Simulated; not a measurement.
# Collinear magnetic orders of MnH2O2 (Pyrochroite), part 2 of 2

A self-consistent run ends on one state, which hangs on the start. Several orders of MnH2O2 (Pyrochroite) are therefore started and their energies compared.

Plane-wave spin-polarised DFT; first run at LDA with U = 5.2 eV on Mn d; each input names its own settings.

So far. Step 4 (Run 3 (antiferro q=(0,0,1/2) +−)): The run ends antiferromagnetic, with moments up to 4.19 μB, 0.239 meV an atom below the first run in free energy.

### Step 5. Run 4 (antiferro q=(0,1/2,1/2) +−)

Level of this step: LDA with U = 5.2 eV on Mn d; plane-wave spin-polarised DFT, collinear, default PAW files, self-consistent single point.

The shells start from the occupation matrices of the lowest run so far, in the hope that the orders share one orbital state.

The cell is doubled to 10 atoms to hold this order.

This run holds the same structure in another cell (b 3.250 → 6.500 Å, c 8.960 → 5.535 Å, α 90.0 → 54.0°, β 90.0 → 107.1°).

input.yaml reads:

```yaml
crystal:
  lattice:
    - [3.25, 0.0, 0.0]
    - [-3.25, 5.6291651246, 0.0]
    - [-1.625, 2.8145825623, 4.48]
  atoms:
    - { symbol: Mn, position: [0.0, 0.0, 0.0], spin: 4.5 }
    - { symbol: Mn, position: [0.0, 0.5, 0.0], spin: -4.5 }
    - { symbol: H, position: [0.3333333333, 0.1103333333, 0.446] }
    - { symbol: H, position: [0.3333333333, 0.6103333333, 0.446] }
    - { symbol: H, position: [0.6666666667, 0.8896666666, 0.554] }
    - { symbol: H, position: [0.6666666667, 0.3896666666, 0.554] }
    - { symbol: O, position: [0.3333333333, 0.2203333334, 0.226] }
    - { symbol: O, position: [0.3333333333, 0.7203333333, 0.226] }
    - { symbol: O, position: [0.6666666667, 0.7796666666, 0.774] }
    - { symbol: O, position: [0.6666666667, 0.2796666666, 0.774] }
magnetization:
  spin_polarized: true
kpoints:
  mp_grid: { grid: [12, 6, 12] }
hamiltonian:
  xc: lda
  hubbard:
    occupation_matrices:
      a0_more:
        matrix:
          - [0.9952, 0.0, 0.0003, 0.0, 0.0]
          - [0.0, 0.9954, 0.0, 0.0, -0.0021]
          - [0.0003, 0.0, 0.9961, -0.0021, 0.0]
          - [0.0, 0.0, -0.0021, 0.9949, 0.0]
          - [0.0, -0.0021, 0.0, 0.0, 0.9949]
      a0_less:
        matrix:
          - [0.0154, 0.0, -0.0007, -0.0002, 0.0]
          - [0.0, 0.0742, 0.0, 0.0, 0.0375]
          - [-0.0007, 0.0, 0.0718, 0.0376, 0.0]
          - [-0.0002, 0.0, 0.0376, 0.0581, 0.0]
          - [0.0, 0.0375, 0.0, 0.0, 0.0581]
    sites:
      - { site: 0, l: d, u_eff: 5.2, starting_ns: [{ spin: up, occupation_matrix: a0_more }, { spin: down, occupation_matrix: a0_less }] }
      - { site: 1, l: d, u_eff: 5.2, starting_ns: [{ spin: up, occupation_matrix: a0_less }, { spin: down, occupation_matrix: a0_more }] }
    projectors: ortho-atomic
scf:
  occupations: { method: fermi_dirac, width: 0.02 }
  lower_state_search: "off"
checkpoint:
  write: ground.run
  compress: false
  write_wavefunctions: false
  write_every: 100000
```

Launch:

```
> dft run input.yaml --threads 4 --pin off --max-ram 8192MiB --backend cpu --events-out ev --progress --plain --runs-dir out
```

Numbers of over 12 decimals in the logs are rounded to 6 here.

The log of the run:

```text
[...]
Crystal: 10 atoms, lattice volume = 81.961 Å³
Basis set: ecut = 420 eV, 1583 PW (Γ)
Bands: 44, of which v1, the nominal top of the filled ones, is band 29 counted from 1 (28 counted from 0)
Symmetry: 4 space group operations
[...]
k-points: 242 of 864
[...]
Starting moments: Σ|m| = 9 μB on 2 of 10 sites
[...]
Free energy (F): -9964.205137 eV
[...]
Internal energy: -9964.205137 eV  (E = F + TS)
E sigma→0 (E₀):  -9964.205137 eV
Fermi energy:    8.217539 eV
[...]
--- Specified on-site occupations, and those of the state reported ---
  electrons in the specified blocks: 10.5082 specified, 10.5080 found
[...]
Occupation matrices written to <dir>
[key lines of the parts left out:]
SCF converged after 12 iterations
Magnetization: 0.0000 μB (29.0000 up, 29.0000 down)
```

Elapsed: 13 s, on 4 threads of Intel Xeon 6975P-C (Granite Rapids), shared host; peak memory 1.6 GiB.

The run ends antiferromagnetic, with moments up to 4.19 μB, 0.550 meV an atom below the first run in free energy.

### Step 6. Start 5: ferro +

The same order again, its shells started from the orbital state of the lowest run.

input.yaml reads:

```yaml
crystal:
  lattice:
    - [3.25, 0.0, 0.0]
    - [-1.625, 2.8145825623, 0.0]
    - [0.0, 0.0, 4.48]
  atoms:
    - { symbol: Mn, position: [0.0, 0.0, 0.0], spin: 4.5 }
    - { symbol: H, position: [0.3333333333, 0.6666666667, 0.446] }
    - { symbol: H, position: [0.6666666667, 0.3333333333, 0.554] }
    - { symbol: O, position: [0.3333333333, 0.6666666667, 0.226] }
    - { symbol: O, position: [0.6666666667, 0.3333333333, 0.774] }
magnetization:
  spin_polarized: true
kpoints:
  mp_grid: { grid: [12, 12, 8] }
hamiltonian:
  xc: lda
  hubbard:
    occupation_matrices:
      a0_more:
        matrix:
          - [0.9952, 0.0, 0.0003, 0.0, 0.0]
          - [0.0, 0.9954, 0.0, 0.0, -0.0021]
          - [0.0003, 0.0, 0.9961, -0.0021, 0.0]
          - [0.0, 0.0, -0.0021, 0.9949, 0.0]
          - [0.0, -0.0021, 0.0, 0.0, 0.9949]
      a0_less:
        matrix:
          - [0.0154, 0.0, -0.0007, -0.0002, 0.0]
          - [0.0, 0.0742, 0.0, 0.0, 0.0375]
          - [-0.0007, 0.0, 0.0718, 0.0376, 0.0]
          - [-0.0002, 0.0, 0.0376, 0.0581, 0.0]
          - [0.0, 0.0375, 0.0, 0.0, 0.0581]
    sites:
      - { site: 0, l: d, u_eff: 5.2, starting_ns: [{ spin: up, occupation_matrix: a0_more }, { spin: down, occupation_matrix: a0_less }] }
    projectors: ortho-atomic
scf:
  occupations: { method: fermi_dirac, width: 0.02 }
  lower_state_search: "off"
checkpoint:
  write: ground.run
  compress: false
  write_wavefunctions: false
  write_every: 100000
```

The log of the run:

```text
[...]
Crystal: 5 atoms, lattice volume = 40.980 Å³
Basis set: ecut = 420 eV, 795 PW (Γ)
Bands: 22, of which v1, the nominal top of the filled ones, is band 15 counted from 1 (14 counted from 0)
Symmetry: 4 space group operations
k-points: 320 of 1152
[...]
Starting moments: Σ|m| = 4.5 μB on 1 of 5 sites
[...]
Free energy (F): -4982.099817 eV
[...]
Internal energy: -4982.099817 eV  (E = F + TS)
E sigma→0 (E₀):  -4982.099817 eV
Fermi energy:    8.184150 eV
[...]
--- Specified on-site occupations, and those of the state reported ---
  electrons in the specified blocks: 5.2541 specified, 5.2523 found
[...]
Occupation matrices written to <dir>
[key lines of the parts left out:]
SCF converged after 12 iterations
Magnetization: 5.0000 μB (17.0000 up, 12.0000 down)
```

The job ended after 5.5 s (4 threads; peak memory 0.78 GiB).

The run ends ferromagnetic, with moments up to 4.19 μB.

It ends on the same state as the earlier run of this order.

### Step 7. The states side by side

Lowest of the starts tried; no proof of the ground state. Ranking, by row:

```
               typed order        final state  order kept  energy over the lowest (meV an atom)  energy (meV a magnetic atom)  largest moment (μB)  net moment (μB a cell)  atoms
  antiferro q=(0,1/2,0) +-  antiferromagnetic         yes                                     0                             0                4.186                       0     10
antiferro q=(0,1/2,1/2) +-  antiferromagnetic         yes                                 0.095                         0.475                4.186                       0     10
  antiferro q=(0,0,1/2) +-  antiferromagnetic         yes                                 0.406                         2.032                4.193                       0     10
                   ferro +      ferromagnetic         yes                                 0.645                         3.226                4.193                       5      5
```

### Step 8. Against a Heisenberg model

Couplings from a run on the lowest state (constrained moments), for some of the shells:

| pair | distance (Å) | mean J (meV) | range within the shell (meV) |
| --- | --- | --- | --- |
| Mn–Mn | 3.25 | -0.414 | 0.025 |
| Mn–Mn | 4.48 | 0.0095 | 0 |
| Mn–Mn | 5.53 | 3.7e-4 | 0 |
| Mn–Mn | 5.63 | 0.0149 | 0 |
| Mn–Mn | 6.50 | -0.128 | 0 |
| Mn–Mn | 7.19 | -0.0476 | 0.089 |
| Mn–Mn | 7.89 | -0.00110 | 0 |
| Mn–Mn | 8.60 | 2.3e-4 | 0 |

With E = −Σ J e·e over ordered pairs, summed pair by pair out to 11.26 Å, the orders cost (meV a magnetic atom):

```
               typed order  self-consistent  from the couplings
  antiferro q=(0,1/2,0) +-              0.0                 0.0
antiferro q=(0,1/2,1/2) +-              0.5                 0.4
  antiferro q=(0,0,1/2) +-              2.0                 2.9
                   ferro +              3.2                 4.1
```

### Step 9. Outcome

```
lowest state found                : antiferromagnetic (typed antiferro q=(0,1/2,0) +−)
largest site moment in that state : 4.19 μB
net moment a cell in that state   : 0 μB
next state                        : antiferromagnetic, 0.475 meV a magnetic atom higher
```

What this shows: Of the runs that finished, the antiferromagnetic state from the start «antiferro q=(0,1/2,0) +−» lies lowest, with moments up to 4.19 μB, 0.48 meV a magnetic atom below the next, another antiferromagnetic state. The two lowest states lie so close that the mesh, the functional or spin–orbit coupling could swap them. The moments on Mn change by no more than 1 % between the orders, so they keep their size. A coupling run on the lowest state with moments reads a negative rotation (-3.8 meV a cell at q = (0.33, -0.33, -0.50) of its cell, a point of a coarse mesh), so another order, collinear or not, may lie lower; for orders in the ranking the self-consistent energies outweigh this reading. The couplings rank the orders as the self-consistent runs do; the largest miss is 0.897 meV, on an order at 2.03 meV.

Caveats: The k meshes of the cells are not all equivalent, which blurs small differences. Only the starts of this study were tried, which is no proof of the ground state: further patterns and wavevectors are not in the ranking. The cell is a database entry; whether it is the phase that this substance takes at low temperature was not checked, so the results belong to this structure alone. The program's own search for lower states was off in the run that this rests on.

[Logs and program files are shortened in this print: banners, set-up blocks, solver, clock and traceback lines can be left out without a mark of their own.]

[Logs are printed without paths, hosts, clocks, repeated set-up lines and the standing remarks that a program may print on its own settings, such as how far it seeks lower states.]

[Hosts, paths, dates, database ids (printed as entryN), source tags and the programs' standing remarks are cut or masked in the printed files.]

[Where a cell is said to come from a database of computed structures, the database is the Materials Project.]
